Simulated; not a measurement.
## Collinear magnetic orders of Gd in P-3m1, not its usual structure: cost of one run

PBEsol with U = 6 eV on Gd f; plane-wave spin-polarised DFT, collinear, default PAW files, self-consistent single point. The cell holds 8 atoms.

This is not the structure that Gd takes at ambient pressure and room temperature; it is a model or a phase of other conditions.

The cell is doubled to 8 atoms to hold this order.

Contents of input.yaml:

```yaml
crystal:
  lattice:
    - [3.6555206459, 0.0, 0.0]
    - [-3.655520646, 6.3315474868, 0.0]
    - [0.0, 0.0, 11.77960696]
  atoms:
    - { symbol: Gd, position: [0.0, 0.0, 0.0], spin: 7.0 }
    - { symbol: Gd, position: [0.0, 0.5, 0.0], spin: -7.0 }
    - { symbol: Gd, position: [0.0, 0.0, 0.5], spin: 7.0 }
    - { symbol: Gd, position: [0.0, 0.5, 0.5], spin: -7.0 }
    - { symbol: Gd, position: [0.33333333, 0.333333335, 0.24808348], spin: -7.0 }
    - { symbol: Gd, position: [0.33333333, 0.833333335, 0.24808348], spin: 7.0 }
    - { symbol: Gd, position: [0.66666667, 0.166666665, 0.75191652], spin: 7.0 }
    - { symbol: Gd, position: [0.66666667, 0.666666665, 0.75191652], spin: -7.0 }
magnetization:
  spin_polarized: true
kpoints:
  mp_grid: { grid: [8, 4, 2] }
hamiltonian:
  xc: pbesol
  hubbard:
    sites: [{ species: Gd, l: f, u_eff: 6.0 }]
    projectors: ortho-atomic
scf:
  occupations: { method: fermi_dirac, width: 0.05 }
checkpoint:
  write: ground.run
  compress: false
  write_wavefunctions: false
  write_every: 100000
```

The run is started by

```sh
$ dft run input.yaml --threads 4 --pin off --max-ram 8192MiB --backend cpu --events-out ev --progress --plain --runs-dir out
```

The cutoff in use is 420 eV. For reference, a run of the same kind (4 atoms, 20 k-points, 60 bands, 2,631 plane waves and two spins; 15 SCF cycles) took 11 s and 0.71 GiB on the same hardware.

In doubt: warnings of the run leave room for a lower electronic state, so energies may not be the lowest and differences between runs may mislead.

What time and memory should one allow on 4 threads of Intel Xeon 6975P-C (Granite Rapids), shared host?

A cutoff of 420 eV is a sphere of radius 10.5 Å⁻¹, so a cell of 273 Å³ holds about V·G³/6π² = 5,328 plane waves. Symmetry cuts the 8×4×2 mesh from 64 to 26 points. The run has 26 k-points, 120 bands, 5,307 plane waves and two spins. Taking the work of a cycle as k-points × spins × bands × plane waves, that is 5.2 times the reference, or 57 s at the reference's 15 cycles. The run needed 17 SCF cycles, which makes it about 65 s. One copy of the wavefunctions takes 0.49 GiB at 16 bytes a coefficient, against 0.094 GiB in the reference; grids, projectors and work arrays come on top. Measured: about 69 s, with a peak of 2 GiB. The estimate holds within 25 %.

[Logs and program files are shortened in this print: banners, set-up blocks, solver, clock and traceback lines can be left out without a mark of their own.]

[Logs are printed without paths, hosts, clocks, repeated set-up lines and the standing remarks that a program may print on its own settings, such as how far it seeks lower states.]

[Hosts, paths, dates, database ids (printed as entryN), source tags and the programs' standing remarks are cut or masked in the printed files.]

[Where a cell is said to come from a database of computed structures, the database is the Materials Project.]
